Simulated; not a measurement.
## CaHBr (layers cut from the bulk crystal): G0W0 under other settings

Aim: change settings of a G0W0 run on CaHBr (layers cut from the bulk crystal) and see what moves.

Program: an electronic-structure code. Level of theory: G0W0 on PBEsol, plane waves, PAW. Results are calculated unless marked as measured.

In doubt: GW ran without a cut-off Coulomb interaction for the vacuum (step 5), so the values of those runs are not to be relied on.

## Step 1: The structure

The cell holds 6 atoms: 2 Br, 2 Ca and 2 H. Cell: a = 3.730 Å, b = 3.730 Å, c = 33.700 Å, α = 90.0°, β = 90.0°, γ = 90.0°. It derives from CaHBr. Vacuum lies along c.

The structure was relaxed with PBEsol-D3(BJ). The runs that relaxed it are not among those shown. The default PAW set here is soft_2. Its files were made with PBE. The Coulomb interaction is cut off across the vacuum.

## Step 2: The base run: 4×4×1 mesh, 259 empty bands, screening to 39 eV

Now the one-shot GW correction: screening in the RPA, then the self-energy of the levels asked for.

input.yaml reads:

```yaml
crystal:
  lattice:
    - [3.7301671325, 0.0, 0.0]
    - [0.0, 3.7301671325, 0.0]
    - [0.0, 0.0, 33.7]
  atoms:
    - { symbol: Br, position: [0.0, 0.5, 0.4221900662] }
    - { symbol: Ca, position: [0.5, 0.0, 0.4620996269] }
    - { symbol: H, position: [0.5, 0.5, 0.5] }
    - { symbol: H, position: [0.0, 0.0, 0.5] }
    - { symbol: Ca, position: [0.0, 0.5, 0.5379003731] }
    - { symbol: Br, position: [0.5, 0.0, 0.5778099338] }
  periodic: [true, true, false]
kpoints:
  mp_grid: { grid: [4, 4, 1] }
hamiltonian:
  xc: pbesol
scf:
  occupations: { method: fixed }
gw:
  n_empty_bands: 259
  ecut_chi: 39.0
  qp_bands: [v2, c2]
  qp_kpoints: band_edges
  screening: { model: contour_deformation }
```

Launch:

```sh
> dft run input.yaml --threads 8 --pin off --max-ram 17510MiB --backend cpu --events-out ev --progress --plain --runs-dir out
```

Numbers of over 12 decimals in the logs are rounded to 6 here.

What it wrote:

```text
Engine: dft, aarch64-unknown-linux-gnu
Pseudopotentials: kind: paw
Pseudopotential: Br, paw, valence charge 7, recommended cutoff 420 eV (normal), Br.paw
Pseudopotential: Ca, paw, valence charge 10, recommended cutoff 420 eV (normal), Ca.paw
Pseudopotential: H, paw, valence charge 1, recommended cutoff 420 eV (normal), H.paw
Functional definition: PBEsol
  exchange = pbesol_x
  correlation = pbesol_c
Crystal: 6 atoms, lattice volume = 468.907 Å³
Basis set: ecut = 420 eV, 9161 PW (Γ)
Bands: 24, of which v1, the nominal top of the filled ones, is band 18 counted from 1 (17 counted from 0)
Symmetry: 16 space group operations
Space group: P4/nmm (ITA 129), of the structure as read, at distance tolerance 7.8e-5 Å
k-points: 6 of 16
Non-local potential: Br, projectors of the file, l = 0: 2, l = 1: 2, l = 2: 2
Non-local potential: Ca, projectors of the file, l = 0: 3, l = 1: 2, l = 2: 2
Non-local potential: H, projectors of the file, l = 0: 2, l = 1: 1
PAW form: soft (Blöchl's): semilocal exchange-correlation on the pseudo side does not see the compensation charge
PAW frozen core: Br, regenerated for the run's functional, and the local potential with it (the file was generated under x = pbe(κ = 0.804, μ = 0.219515), c = pbe(β = 0.066725))
PAW frozen core: Ca, regenerated for the run's functional, and the local potential with it (the file was generated under x = pbe(κ = 0.804, μ = 0.219515), c = pbe(β = 0.066725))
PAW one-centre angular grid: Br, 110 points (default); XC on 64 Gauss nodes
PAW one-centre angular grid: Ca, 110 points (default); XC on 64 Gauss nodes
PAW one-centre angular grid: H, 110 points (default); XC on 64 Gauss nodes
Initial density: superposition of atomic densities (neutral atoms: chi_scale 0, normalization atom), corrected by the library's trained network
Initial wavefunctions: pseudopotential atomic-orbital guess
Functional: x = pbesol(κ = 0.804, μ = 0.123457), c = pbesol(β = 0.046)
SCF iter   1: F=—  HF=-9099.871302 eV  |F-HF|=—  |Δ(HF+E_count)|=         —  Δρ=2.55e-3  dr2=2.54e-2  ethr=1.77e-3  ⟨swp⟩=10.0  Hψ=949  notcnv=0  defer=25
preconditioner: auto → Resta (q_TF=auto, 1.779 Å⁻¹)  ε∞=1.6  [insulator: Δε(μ)=4.525 eV  Ē_g=10.255 eV  n_scr=46 (ndim 8)  ℏωp=7.7 eV  f_vac=0.733  ε∞_Penn≈1.6  vacuum switching on, ρ_ref=7.6e-3 e/Å³]
SCF iter   2: F=—  HF=-9099.865196 eV  |F-HF|=—  |Δ(HF+E_count)|=   6.11e-3  Δρ=9.86e-4  dr2=3.46e-3  ethr=7.06e-5  ⟨swp⟩=4.7  Hψ=306  notcnv=0  defer=24
SCF iter   3: F=—  HF=-9099.864774 eV  |F-HF|=—  |Δ(HF+E_count)|=   4.22e-4  Δρ=1.50e-4  dr2=5.15e-5  ethr=9.60e-6  ⟨swp⟩=4.0  Hψ=313  notcnv=0  defer=24
SCF iter   4: F=—  HF=-9099.864808 eV  |F-HF|=—  |Δ(HF+E_count)|=   3.36e-5  Δρ=4.00e-5  dr2=5.02e-6  ethr=1.43e-7  ⟨swp⟩=2.3  Hψ=264  notcnv=0  defer=24
[...]
SCF converged after 6 iterations
Free energy (F): -9099.864812 eV
Harris-Foulkes:  -9099.864812 eV  (|F-HF|=3.00e-8)
Internal energy: -9099.864812 eV  (E = F + TS)
E sigma→0 (E₀):  -9099.864812 eV
Fermi energy:    -6.772124 eV
--- Per-component energies (eV) ---
  E_band       = -708.268831
  E_kinetic    = 853.720735
  E_local      = -53807.012877  (includes V_loc(G=0)·N_el)
  E_nonlocal   = 273.149484
  E_hartree    = 26350.610724
  E_xc         = -815.388512
  E_vxc        = -575.251423  (∫ρ·V_xc dr)
  E_paw        = -6080.167426  (= ΣΔE_a)
  E_vpaw       = -154.123046  (= ΣTr[D̂ρ^β])
  E_aug_tail   = -0.002378  (compensation charges beyond the density's cutoff)
  E_ewald      = 24124.803308
  E_core_change = 0.422129  (= ΣΔE_core)
  E_smearing   = -0.000000  (= −TS)
  E_closure    = 0.000000  (closes the sum)
  Σ components = -9099.864812   (vs F -9099.864812, Δ=0.00e0)
--- Band table (eV; the first three rows and the last of 6) ---
  k-point 0: bands = [... 14 lower, -7.5195, -7.5195, -7.2828, -6.7721, -2.6956, -1.9616 (-1.9616°), -1.3191, -1.1266, ... 2 higher]
  k-point 1: bands = [... 14 lower, -7.5221, -7.4997, -7.1150, -6.9354, -2.0889, -2.0543, -1.4108, -1.2968 (-1.2968°), ... 2 higher]
  k-point 2: bands = [... 14 lower, -7.5011, -7.5011, -7.2656, -7.2656, -2.0767, -2.0767, -0.9789, -0.9789, ... 2 higher]
  k-point 5: bands = [... 14 lower, -8.1643, -8.1643, -7.6905, -7.6905, -2.1699, -2.1699, -0.4699, -0.4699, ... 2 higher]
  ° read free of the cell's end (the report's vacuum.weakly_bound_levels)
--- G₀W₀: contour deformation, 5 samples at zero and on the imaginary axis and 1 off it, 16 q-points, 259 empty bands' worth ---
  eigenvalues of the whole cell's RPA ε∞ on this k-mesh (on a slab, of 1 + 4πα/V) = 1.1758, 1.7199, 1.7199; static W/v taken at q = 0 is 0.688992
  bands read: the sum over 277 bands ends inside a degenerate multiplet in 3 slots, whose members it reads at an even weight; the widest, k=2: bands 277 to 278 (counted from 1) at 1/2 each
  gw.qp_kpoints: band_edges: 6 of 6 stored k-points solved, in 2 passes; an edge of the gap read off the rows below is read off those points alone
    ik  band        ε_KS         Σx   Σc(E_QP)       V_xc       Z   E_QP_lin       E_QP  E_QP is
     0    17     -7.2828   -17.7037     2.3655   -14.1343  0.7991    -8.5086    -8.4867  root
     0    18     -6.7721   -14.4732     1.8200   -11.7062  0.7982    -7.7300    -7.7192  root
     0    19     -2.6956    -6.7028    -3.8472   -12.4578  0.8170    -0.7369    -0.7878  root
     0    20     -1.9616    -5.9438    -3.2721   -10.6064  0.8345    -0.5464    -0.5712  root
     1    17     -7.1150   -18.0616     2.3920   -14.4991  0.7990    -8.3056    -8.2855  root
     1    18     -6.9354   -15.3093     2.0986   -12.1485  0.7966    -8.0123    -7.9975  root
     1    19     -2.0889    -6.9796    -3.9586   -12.9077  0.8114    -0.0581    -0.1194  root
     1    20     -2.0543    -6.6706    -3.9222   -12.5015  0.8146    -0.0895    -0.1456  root
[...]
5    17     -7.6905   -15.7028     2.5686   -11.9155  0.7852    -8.9327    -8.9091  root
     5    18     -7.6905   -15.7028     2.5686   -11.9155  0.7852    -8.9327    -8.9091  root
     5    19     -2.1699    -6.4855    -3.6488   -11.6857  0.8191    -0.5854    -0.6185  root
     5    20     -2.1699    -6.4855    -3.6488   -11.6857  0.8191    -0.5854    -0.6185  root
```

Run time: 18 s. Hardware: 8 threads of Arm Neoverse V2, shared host; peak memory 2.6 GiB; 2.2 min of CPU time.

This step gave:

| Property | Result |
| --- | --- |
| bands summed | 277 |
| plane waves in the screening matrix | 243 |
| q-points in the mesh | 16 |
| G0W0 gap on the mesh | 6.931 eV |
| k of the valence top | 0, 0, 0 |
| k of the conduction bottom | 0, 0, 0 |
| starting gap on the mesh | 4.077 eV |
| Z at the valence top | 0.7982 |
| Z at the conduction bottom | 0.8170 |
| least direct G0W0 gap on the computed points | 6.931 eV |

The gap on the mesh goes from 4.08 eV to 6.93 eV, a correction of +2.85 eV. Between the two edge states, bare exchange in place of the xc potential would open the gap by 8.52 eV, and correlation takes back 5.67 eV.

## Step 3: Variant: frequency model

Changes to input.yaml since step 2:

```diff
@@ -24,2 +24,2 @@
   qp_kpoints: band_edges
-  screening: { model: contour_deformation }
+  screening: { model: godby_needs }
```

What it wrote:

```text
[...]
Crystal: 6 atoms, lattice volume = 468.907 Å³
Basis set: ecut = 420 eV, 9161 PW (Γ)
Bands: 24, of which v1, the nominal top of the filled ones, is band 18 counted from 1 (17 counted from 0)
Symmetry: 16 space group operations
[...]
k-points: 6 of 16
[...]
SCF iter   1: F=—  HF=-9099.871302 eV  |F-HF|=—  |Δ(HF+E_count)|=         —  Δρ=2.55e-3  dr2=2.54e-2  ethr=1.77e-3  ⟨swp⟩=10.0  Hψ=949  notcnv=0  defer=25
[...]
SCF iter   6: F=-9099.864812 eV  HF=-9099.864812 eV  |F-HF|=3.00e-8  |Δ(HF+E_count)|=   2.09e-7  Δρ=2.82e-6  dr2=8.56e-8  ethr=2.78e-10  ⟨swp⟩=44.7  Hψ=1738  notcnv=0
SCF 1 converged in 6 iterations: F = -9099.864812 eV  dr2 = 8.56e-8
[...]
NSCF: frozen V_eff on 6 k-points
G₀W₀ screening: q 1/6
[... further progress lines ...]
SCF converged after 6 iterations
Free energy (F): -9099.864812 eV
[...]
Internal energy: -9099.864812 eV  (E = F + TS)
[...]
0    17     -7.2828   -17.7037     2.3188   -14.1343  0.8200    -8.5450    -8.5334  root
     0    18     -6.7721   -14.4732     1.7639   -11.7062  0.8143    -7.7825    -7.7752  root
     0    19     -2.6956    -6.7028    -3.8258   -12.4578  0.8333    -0.7400    -0.7665  root
     0    20     -1.9616    -5.9438    -3.2585   -10.6064  0.8506    -0.5437    -0.5575  root
     1    17     -7.1150   -18.0616     2.3519   -14.4991  0.8189    -8.3376    -8.3256  root
     1    18     -6.9354   -15.3093     2.0441   -12.1485  0.8134    -8.0618    -8.0521  root
     1    19     -2.0889    -6.9796    -3.9127   -12.9077  0.8311    -0.0404    -0.0736  root
     1    20     -2.0543    -6.6706    -3.8854   -12.5015  0.8336    -0.0789    -0.1089  root
[...]
5    17     -7.6905   -15.7028     2.4942   -11.9155  0.8047    -8.9968    -8.9835  root
     5    18     -7.6905   -15.7028     2.4942   -11.9155  0.8047    -8.9968    -8.9835  root
     5    19     -2.1699    -6.4855    -3.6235   -11.6857  0.8362    -0.5747    -0.5932  root
     5    20     -2.1699    -6.4855    -3.6235   -11.6857  0.8362    -0.5747    -0.5932  root
[key lines of the parts left out:]
Fermi energy:    -6.772124 eV
```

Wall time 20 s (8 threads); peak memory 2.7 GiB; 2.4 min of CPU time.

The G0W0 gap on the mesh is 7.009 eV.

Against the base:

| setting | base | variant |
| --- | --- | --- |
| frequency model | contour deformation | plasmon pole |

| quantity | variant | base |
| --- | --- | --- |
| starting gap on the mesh | 4.077 | 4.077 |
| G0W0 gap on the mesh | 7.009 | 6.931 |
| least direct G0W0 gap on the computed points | 7.009 | 6.931 |
| Z at the valence top | 0.814 | 0.798 |
| Z at the conduction bottom | 0.833 | 0.817 |

## Step 4: Variant: taller cell

The cell differs from the one that the last finished run ended in (c 33.700 → 45.700 Å).

input.yaml reads:

```yaml
crystal:
  lattice:
    - [3.7301671325, 0.0, 0.0]
    - [0.0, 3.7301671325, 0.0]
    - [0.0, 0.0, 45.7]
  atoms:
    - { symbol: Br, position: [0.0, 0.5, 0.4426215587] }
    - { symbol: Ca, position: [0.5, 0.0, 0.4720515848] }
    - { symbol: H, position: [0.5, 0.5, 0.5] }
    - { symbol: H, position: [0.0, 0.0, 0.5] }
    - { symbol: Ca, position: [0.0, 0.5, 0.5279484152] }
    - { symbol: Br, position: [0.5, 0.0, 0.5573784413] }
  periodic: [true, true, false]
kpoints:
  mp_grid: { grid: [4, 4, 1] }
hamiltonian:
  xc: pbesol
scf:
  occupations: { method: fixed }
gw:
  n_empty_bands: 351
  ecut_chi: 39.0
  qp_bands: [v2, c2]
  qp_kpoints: band_edges
  screening: { model: contour_deformation }
```

What it wrote:

```text
[...]
Crystal: 6 atoms, lattice volume = 635.877 Å³
Basis set: ecut = 420 eV, 12409 PW (Γ)
Bands: 24, of which v1, the nominal top of the filled ones, is band 18 counted from 1 (17 counted from 0)
Symmetry: 16 space group operations
[...]
k-points: 6 of 16
[...]
SCF iter   1: F=—  HF=-9099.870080 eV  |F-HF|=—  |Δ(HF+E_count)|=         —  Δρ=2.16e-3  dr2=2.43e-2  ethr=1.77e-3  ⟨swp⟩=9.3  Hψ=974  notcnv=0  defer=27
[...]
SCF iter   7: F=-9099.864924 eV  HF=-9099.864924 eV  |F-HF|=3.81e-9  |Δ(HF+E_count)|=   2.32e-7  Δρ=9.82e-7  dr2=6.44e-9  ethr=2.78e-10  ⟨swp⟩=36.7  Hψ=1565  notcnv=0
SCF 1 converged in 7 iterations: F = -9099.864924 eV  dr2 = 6.44e-9
[...]
G₀W₀ screening: q 1/6
[... further progress lines ...]
SCF converged after 7 iterations
Free energy (F): -9099.864924 eV
[...]
Internal energy: -9099.864924 eV  (E = F + TS)
E sigma→0 (E₀):  -9099.864924 eV
[...]
0    17     -7.2829   -17.7037     2.3631   -14.1344  0.7991    -8.5112    -8.4892  root
     0    18     -6.7725   -14.4733     1.8165   -11.7062  0.7982    -7.7340    -7.7231  root
     0    19     -2.6958    -6.7029    -3.8530   -12.4578  0.8169    -0.7432    -0.7938  root
     0    20     -1.9619    -5.9435    -3.2752   -10.6059  0.8345    -0.5500    -0.5746  root
     1    17     -7.1151   -18.0617     2.3892   -14.4992  0.7991    -8.3086    -8.2884  root
     1    18     -6.9357   -15.3094     2.0954   -12.1486  0.7966    -8.0160    -8.0010  root
     1    19     -2.0891    -6.9797    -3.9631   -12.9078  0.8114    -0.0632    -0.1241  root
     1    20     -2.0546    -6.6707    -3.9273   -12.5016  0.8146    -0.0952    -0.1510  root
[...]
5    17     -7.6909   -15.7029     2.5657   -11.9156  0.7852    -8.9361    -8.9123  root
     5    18     -7.6909   -15.7029     2.5657   -11.9156  0.7852    -8.9361    -8.9123  root
     5    19     -2.1701    -6.4857    -3.6536   -11.6859  0.8191    -0.5907    -0.6236  root
     5    20     -2.1701    -6.4857    -3.6536   -11.6859  0.8191    -0.5907    -0.6236  root
[key lines of the parts left out:]
Fermi energy:    -6.772467 eV
```

It took 38 s on 8 threads; peak memory 4.7 GiB; 4.7 min of CPU time.

The G0W0 gap on the mesh is 6.929 eV.

Against the base:

| setting | base | variant |
| --- | --- | --- |
| empty bands | 259 | 351 |
| cell height (Å) | 33.7 | 45.7 |

| quantity | variant | base |
| --- | --- | --- |
| starting gap on the mesh | 4.077 | 4.077 |
| G0W0 gap on the mesh | 6.929 | 6.931 |
| least direct G0W0 gap on the computed points | 6.929 | 6.931 |
| Z at the valence top | 0.798 | 0.798 |
| Z at the conduction bottom | 0.817 | 0.817 |

## Step 5: Variant: repeated sheets, Coulomb interaction not cut

The cell differs from the one that the last finished run ended in (c 45.700 → 13.300 Å).

input.yaml reads:

```yaml
crystal:
  lattice:
    - [3.7301671325, 0.0, 0.0]
    - [0.0, 3.7301671325, 0.0]
    - [0.0, 0.0, 13.3]
  atoms:
    - { symbol: Br, position: [0.0, 0.5, 0.3028424986] }
    - { symbol: Ca, position: [0.5, 0.0, 0.4039667238] }
    - { symbol: H, position: [0.5, 0.5, 0.5] }
    - { symbol: H, position: [0.0, 0.0, 0.5] }
    - { symbol: Ca, position: [0.0, 0.5, 0.5960332762] }
    - { symbol: Br, position: [0.5, 0.0, 0.6971575014] }
  periodic: [true, true, true]
kpoints:
  mp_grid: { grid: [4, 4, 1] }
hamiltonian:
  xc: pbesol
scf:
  occupations: { method: fixed }
gw:
  n_empty_bands: 102
  ecut_chi: 39.0
  qp_bands: [v2, c2]
  qp_kpoints: band_edges
  screening: { model: contour_deformation }
```

What it wrote:

```text
[...]
Crystal: 6 atoms, lattice volume = 185.058 Å³
Basis set: ecut = 420 eV, 3621 PW (Γ)
Bands: 24, of which v1, the nominal top of the filled ones, is band 18 counted from 1 (17 counted from 0)
Symmetry: 16 space group operations
[...]
k-points: 6 of 16
[...]
SCF iter   1: F=—  HF=-9099.871907 eV  |F-HF|=—  |Δ(HF+E_count)|=         —  Δρ=4.08e-3  dr2=2.58e-2  ethr=1.77e-3  ⟨swp⟩=6.3  Hψ=648  notcnv=0  defer=24
[...]
SCF iter   6: F=-9099.865023 eV  HF=-9099.865023 eV  |F-HF|=1.13e-9  |Δ(HF+E_count)|=   7.59e-8  Δρ=1.54e-6  dr2=6.80e-9  ethr=1.86e-10  ⟨swp⟩=14.0  Hψ=1088  notcnv=0
SCF 1 converged in 6 iterations: F = -9099.865023 eV  dr2 = 6.80e-9
[...]
G₀W₀ screening: q 1/6
[... further progress lines ...]
[...]
SCF converged after 6 iterations
Free energy (F): -9099.865023 eV
[...]
Internal energy: -9099.865023 eV  (E = F + TS)
[...]
0    17     -0.4744   -17.7996     2.5981   -14.1216  0.7945    -1.5716    -1.5542  root
     0    18      0.0376   -14.5181     2.0268   -11.7062  0.7941    -0.7548    -0.7475  root
     0    19      4.1143    -6.6580    -3.9234   -12.4579  0.8129     6.0397     5.9908  root
     0    20      4.9054    -6.3473    -3.5616   -11.3860  0.8229     6.4120     6.3825  root
     1    17     -0.3057   -18.1474     2.6167   -14.4940  0.7945    -1.3579    -1.3423  root
     1    18     -0.1255   -15.3536     2.3023   -12.1492  0.7924    -1.0382    -1.0277  root
     1    19      4.7211    -6.9509    -4.0238   -12.9094  0.8074     6.7143     6.6558  root
     1    20      4.7509    -6.6011    -3.9729   -12.4318  0.8111     6.6612     6.6088  root
[...]
5    17     -0.8808   -15.7317     2.7581   -11.9155  0.7810    -1.9561    -1.9387  root
     5    18     -0.8808   -15.7317     2.7581   -11.9155  0.7810    -1.9561    -1.9387  root
     5    19      4.6394    -6.4507    -3.7150   -11.6810  0.8150     6.1861     6.1546  root
     5    20      4.6394    -6.4507    -3.7150   -11.6810  0.8150     6.1861     6.1546  root
[key lines of the parts left out:]
Fermi energy:    0.037633 eV
```

Elapsed: 2.8 s, on 8 threads; peak memory 0.66 GiB.

Against the base:

| setting | base | variant |
| --- | --- | --- |
| empty bands | 259 | 102 |
| cell height (Å) | 33.7 | 13.3 |
| Coulomb cut-off | across the vacuum | none |

| quantity | variant | base |
| --- | --- | --- |
| starting gap on the mesh | 4.077 | 4.077 |
| G0W0 gap on the mesh | 6.738 | 6.931 |
| least direct G0W0 gap on the computed points | 6.738 | 6.931 |
| Z at the valence top | 0.794 | 0.798 |
| Z at the conduction bottom | 0.813 | 0.817 |

## Step 6: Summary of results

- base: 6.93 eV, 18 s
- frequency model: 7.01 eV, 20 s
- taller cell: 6.93 eV, 38 s
- repeated sheets, Coulomb interaction not cut: 6.74 eV, 2.8 s

In words: Frequency model: the gap moves by +0.08 eV. Taller cell: the gap moves by −0.002 eV and the time by a factor of 2.1. The variant differs from the base in empty bands and cell height together, so the change can't be laid to one of them. Repeated sheets, Coulomb interaction not cut: the gap moves by −0.19 eV and the time by a factor of 0.15; such settings are too crude to quote. The variant differs from the base in empty bands, cell height and Coulomb cut-off together, so the change can't be laid to one of them. All runs here use a coarse mesh and modest cutoffs; they test settings and are not final values. Mesh or cutoff lie under what a gap needs, so these runs test behaviour and cost; their gaps are not to be quoted. The mesh in the plane is coarse for a sheet; gap and any exciton binding can still move on denser ones. The many-body steps are scalar-relativistic: spin-orbit coupling is not in them.

[Paths, hosts, dates, memory and timing lines, banners, echoed tables and standing remarks are left out of the program output.]

[Logs are printed without paths, hosts, clocks, repeated set-up lines and the standing remarks that a program may print on its own settings, such as how far it seeks lower states.]

[Runs of the session that timed out or met a known fault of the program may be left out.]

[Cells called generated may have been cut or substituted from an entry of the Crystallography Open Database or the Materials Project.]

[Hosts, paths, dates, database ids (printed as entryN), source tags and the programs' standing remarks are cut or masked in the printed files.]
